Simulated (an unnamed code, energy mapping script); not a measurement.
# CaMn2As2: exchange couplings from total energies, part 2 of 2

Wanted: the magnetic order of CaMn2As2, its couplings and an estimate of its ordering temperature, by LDA.

LDA; plane waves, collinear spin, no spin–orbit coupling.

So far. Step 6 (Run 5 (compensated +−−+; cell B, 10 atoms)): The run ends antiferromagnetic, 68.27 meV a magnetic atom below the parallel order of its cell (energies taken at zero occupation width, not the printed F).

In doubt: warnings of the run leave room for a lower electronic state (steps 7, 8, 9), so energies may not be the lowest and differences between runs may mislead.

## (7) Run 6 (uncompensated +++−; cell B, 10 atoms)

This order reverses 1.5 of the 3 neighbours at 2.82 Å, 2 of the 6 neighbours at 4.00 Å and 1.5 of the 3 neighbours at 4.89 Å, counted for an average magnetic atom.

input.yaml reads:

```yaml
crystal:
  lattice:
    - [-4.000337713, 0.0, 0.0]
    - [1.0e-09, 6.928788166, 0.0]
    - [2.000168856, -3.464394083, -6.995535]
  atoms:
    - { symbol: Ca, position: [0.0, 0.0, 0.0] }
    - { symbol: Ca, position: [0.5, 0.5, 0.0] }
    - { symbol: Mn, position: [0.6920655, 0.025398833, 0.384131], spin: 3.5 }
    - { symbol: Mn, position: [0.1920655, 0.525398833, 0.384131], spin: 3.5 }
    - { symbol: Mn, position: [0.3079345, 0.974601167, 0.615869], spin: 3.5 }
    - { symbol: Mn, position: [0.8079345, 0.474601167, 0.615869], spin: -3.5 }
    - { symbol: As, position: [0.135450499, 0.802117166, 0.270901] }
    - { symbol: As, position: [0.6354505, 0.302117167, 0.270901] }
    - { symbol: As, position: [0.8645495, 0.197882834, 0.729099] }
    - { symbol: As, position: [0.3645495, 0.697882833, 0.729099] }
magnetization:
  spin_polarized: true
kpoints:
  mp_grid: { grid: [8, 5, 8] }
hamiltonian:
  xc: lda
scf:
  occupations: { method: fermi_dirac, width: 0.1 }
output:
  eigenvalues: true
```

On the command line:

```console
$ dft run input.yaml --threads 4 --pin off --max-ram 8192MiB --backend cpu --events-out ev --progress --plain --runs-dir out
```

Numbers of over 12 decimals in the logs are rounded to 6 here.

Log:

```text
[...]
Crystal: 10 atoms, lattice volume = 193.899 Å³
Basis set: ecut = 420 eV, 3823 PW (Γ)
Bands: 93, of which v1, the nominal top of the filled ones, is band 70 counted from 1 (69 counted from 0)
Symmetry: 2 space group operations
[...]
k-points: 93 of 320 (time reversal used)
[...]
Starting moments: Σ|m| = 14 μB on 4 of 10 sites
[...]
k-point 0 ↑: bands = [... 66 lower, 9.8116, 9.9361, 10.3504, 10.4120, 10.6138, 11.1169, 11.3243, 11.9219, ... 19 higher]
  k-point 1 ↑: bands = [... 66 lower, 9.8108, 9.9348, 10.3538, 10.3790, 10.6073, 11.1120, 11.2304, 11.7956, ... 19 higher]
  k-point 2 ↑: bands = [... 66 lower, 9.8096, 9.9331, 10.2855, 10.3606, 10.6013, 10.9564, 11.1032, 11.6602, ... 19 higher]
  k-point 92 ↓: bands = [... 66 lower, 10.5776, 10.8422, 11.0228, 11.2977, 11.5744, 11.7270, 11.7802, 11.8940, ... 19 higher]
[key lines of the parts left out:]
SCF converged after 18 iterations
Magnetization: 5.4465 μB (72.7233 up, 67.2767 down)
Free energy (F): -38009.173514 eV
Fermi energy:    10.928859 eV
```

The job ended after 3.4 min (4 threads of Arm Neoverse V1, shared host; peak memory 2.3 GiB).

The run ends ferrimagnetic, 55.85 meV a magnetic atom below the parallel order of its cell (energies taken at zero occupation width, not the printed F).

## (8) Parallel start in cell C (10 atoms)

A new cell needs its own zero of energy.

This run holds the same structure in another cell (b 6.929 → 4.000 Å, c 8.059 → 13.991 Å, α 115.5 → 90.0°, β 104.4 → 90.0°, γ 90.0 → 120.0°).

input.yaml reads:

```yaml
crystal:
  lattice:
    - [4.000337713, 0.0, 0.0]
    - [-2.000168856, 3.464394083, 0.0]
    - [0.0, 0.0, 13.99107]
  atoms:
    - { symbol: Ca, position: [0.0, 0.0, 0.0] }
    - { symbol: Ca, position: [0.0, 0.0, 0.5] }
    - { symbol: Mn, position: [0.333333333, 0.666666667, 0.3079345], spin: 3.5 }
    - { symbol: Mn, position: [0.333333333, 0.666666667, 0.8079345], spin: 3.5 }
    - { symbol: Mn, position: [0.666666667, 0.333333333, 0.1920655], spin: 3.5 }
    - { symbol: Mn, position: [0.666666667, 0.333333333, 0.6920655], spin: 3.5 }
    - { symbol: As, position: [0.666666667, 0.333333333, 0.3645495] }
    - { symbol: As, position: [0.666666667, 0.333333333, 0.8645495] }
    - { symbol: As, position: [0.333333333, 0.666666667, 0.1354505] }
    - { symbol: As, position: [0.333333333, 0.666666667, 0.6354505] }
magnetization:
  spin_polarized: true
kpoints:
  mp_grid: { grid: [9, 9, 3] }
hamiltonian:
  xc: lda
scf:
  occupations: { method: fermi_dirac, width: 0.1 }
output:
  eigenvalues: true
```

Log:

```text
[...]
Crystal: 10 atoms, lattice volume = 193.899 Å³
Basis set: ecut = 420 eV, 3815 PW (Γ)
Bands: 93, of which v1, the nominal top of the filled ones, is band 70 counted from 1 (69 counted from 0)
Symmetry: 24 space group operations
[...]
k-points: 31 of 243
[...]
Starting moments: Σ|m| = 14 μB on 4 of 10 sites
[...]
k-point 0 ↑: bands = [... 66 lower, 9.9366, 9.9366, 10.0028, 10.0028, 11.1755, 11.8234, 11.8234, 12.0062, ... 19 higher]
  k-point 1 ↑: bands = [... 66 lower, 9.9536, 9.9536, 9.9867, 9.9867, 11.3812, 11.8555, 11.8555, 11.9412, ... 19 higher]
  k-point 2 ↑: bands = [... 66 lower, 9.9100, 9.9339, 9.9391, 9.9610, 11.2296, 11.2540, 11.6054, 11.7233, ... 19 higher]
  k-point 30 ↓: bands = [... 66 lower, 10.9360, 10.9360, 11.5497, 11.5954, 11.8405, 11.8405, 11.9118, 11.9118, ... 19 higher]
[key lines of the parts left out:]
SCF converged after 15 iterations
Magnetization: 9.5985 μB (74.7992 up, 65.2008 down)
Free energy (F): -38008.963508 eV
Fermi energy:    10.874867 eV
```

The job ended after 27 s (4 threads; peak memory 1.2 GiB).

The run ends ferromagnetic. For each magnetic atom its energy differs from the parallel run of the first cell by -0.35 meV, an error that one common reference would have brought in.

## (9) Compensated +−+− start in cell C (10 atoms)

This order reverses 0 of the 3 neighbours at 2.82 Å, 0 of the 6 neighbours at 4.00 Å and 0 of the 3 neighbours at 4.89 Å, counted for an average magnetic atom.

Edit input.yaml of step 8 so:

```diff
@@ -9,5 +9,5 @@
     - { symbol: Mn, position: [0.333333333, 0.666666667, 0.3079345], spin: 3.5 }
-    - { symbol: Mn, position: [0.333333333, 0.666666667, 0.8079345], spin: 3.5 }
+    - { symbol: Mn, position: [0.333333333, 0.666666667, 0.8079345], spin: -3.5 }
     - { symbol: Mn, position: [0.666666667, 0.333333333, 0.1920655], spin: 3.5 }
-    - { symbol: Mn, position: [0.666666667, 0.333333333, 0.6920655], spin: 3.5 }
+    - { symbol: Mn, position: [0.666666667, 0.333333333, 0.6920655], spin: -3.5 }
     - { symbol: As, position: [0.666666667, 0.333333333, 0.3645495] }
```

Log:

```text
[...]
Crystal: 10 atoms, lattice volume = 193.899 Å³
Basis set: ecut = 420 eV, 3815 PW (Γ)
Bands: 93, of which v1, the nominal top of the filled ones, is band 70 counted from 1 (69 counted from 0)
Symmetry: 12 space group operations
[...]
k-points: 31 of 243
[...]
Starting moments: Σ|m| = 14 μB on 4 of 10 sites
[...]
k-point 0 ↑: bands = [... 66 lower, 10.6457, 11.6172, 11.7289, 11.8131, 11.8131, 12.1016, 12.1016, 12.2738, ... 19 higher]
  k-point 1 ↑: bands = [... 66 lower, 10.6462, 11.5559, 11.8034, 11.8034, 11.8206, 12.0629, 12.0629, 12.3509, ... 19 higher]
  k-point 2 ↑: bands = [... 66 lower, 10.5886, 11.4127, 11.4661, 11.7575, 11.7892, 11.8401, 11.8992, 11.9118, ... 19 higher]
  k-point 30 ↓: bands = [... 66 lower, 9.8215, 10.0799, 10.5116, 10.5116, 10.5749, 11.0789, 11.0789, 11.5695, ... 19 higher]
[key lines of the parts left out:]
SCF converged after 14 iterations
Magnetization: 0.0000 μB (70.0000 up, 70.0000 down)
Free energy (F): -38009.062865 eV
Fermi energy:    10.874033 eV
```

It took 19 s on 4 threads; peak memory 1.2 GiB; 73 s of CPU time.

The run ends antiferromagnetic, 27.54 meV a magnetic atom below the parallel order of its cell (energies taken at zero occupation width, not the printed F).

## (10) The fit

Each energy difference is a sum of couplings weighted by the pairs that the order reverses. A few near shells are fitted to the differences by least squares. Energies are those extrapolated to zero occupation width, not the free energies F.

The orders side by side; each is measured from the parallel order in the same cell and on the same mesh:

```csv
order,atoms,energy (meV a magnetic atom),moments (μB),moments kept as typed,"opposed neighbours at 2.82, 4.00, 4.89 Å"
parallel in cell A,5,0.00,2.31,yes,"0, 0, 0"
compensated +− in cell A,5,-141.59,2.93,yes,"3, 0, 3"
parallel in cell B,10,0.00,2.31,yes,"0, 0, 0"
compensated +−+− in cell B,10,-21.60,2.65,yes,"1, 4, 3"
compensated +−−+ in cell B,10,-68.27,2.88,yes,"2, 4, 0"
uncompensated +++− in cell B,10,-55.85,2.44 to 2.79,yes,"1.5, 2, 1.5"
parallel in cell C,10,0.00,2.31,yes,"0, 0, 0"
compensated +−+− in cell C,10,-27.54,2.37,yes,"0, 0, 0"
```

Couplings from the energies, with E = −Σ J e·e over ordered pairs:

```csv
pair,distance (Å),neighbours,J (meV)
Mn–Mn,2.82,3,-21.2
Mn–Mn,4.00,6,3.26
Mn–Mn,4.89,3,2.25
Mn–Mn,5.85,3,-4.59
```

These orders cannot tell some unfitted shells from fitted ones: the value at 2.82 Å holds J(2.82) + 2 J(6.32) − 0.33 J(7.00), the value at 4.00 Å holds J(4.00) + J(6.93) + 0.5 J(7.00), the value at 4.89 Å holds J(4.89) − 0.33 J(7.00) and the value at 5.85 Å holds J(5.85) + 0.67 J(7.00); other unfitted shells add to the values wholly or in part. No temperature is drawn.

Limits of this fit: moments change by up to 27 % between orders.

## (11) Comparison

The first set of orders, under PBE, took 35 min of CPU time summed over its finished orders (seed run apart), these 34 min.

```csv
quantity,this set,first set
"J at 2.82 Å, meV",-21.2,-31.9
"J at 4.00 Å, meV",3.26,0.809
"J at 4.89 Å, meV",2.25,4.31
"J at 5.85 Å, meV",-4.59,-5.99
```

The coupling that led in the first set goes from -31.9 to -21.2 meV.

## (12) Results

| Property | Result |
| --- | --- |
| lowest order tried | compensated +− in cell A |
| largest fitted value (a combination of shells), Mn–Mn at 2.82 Å | -21.2 meV |

In words: Of the orders tried, CaMn2As2 prefers the order “compensated +− in cell A” under LDA, with 3 of 3 neighbours at 2.82 Å, 0 of 6 neighbours at 4.00 Å and 3 of 3 neighbours at 4.89 Å opposed. The coupling at 2.82 Å is 0.66 times that of the first set, at 1.00 times the CPU time. The largest fitted value is -21 meV, at 2.82 Å. It is a combination of shells that these orders cannot split, so neither its size nor its sign can be laid on that pair alone. The orders also reverse pairs at 6.32 Å, which are not fitted, so the fitted values hold their part too. The 5 differences hold only 4 independent equations for a pair model, so the fit of 4 couplings has none to spare and its small miss tests the pair form alone. In the fitted orders moments change by up to 27 % against the parallel run of the same cell, so a model of fixed spins is doubtful here. Every order is gapless on its mesh at this level. In a metal exchange reaches farther, and a short model of fixed moments is less apt. With a near shell that the orders cannot separate, no temperature is given.

[Logs and program files are shortened in this print: banners, set-up blocks, solver, clock and traceback lines can be left out without a mark of their own.]

[Logs are printed without paths, hosts, clocks, repeated set-up lines and the standing remarks that a program may print on its own settings, such as how far it seeks lower states.]

[Hosts, paths, dates, database ids (printed as entryN), source tags and the programs' standing remarks are cut or masked in the printed files.]

[Where a cell is said to come from a database of computed structures, the database is the Materials Project.]
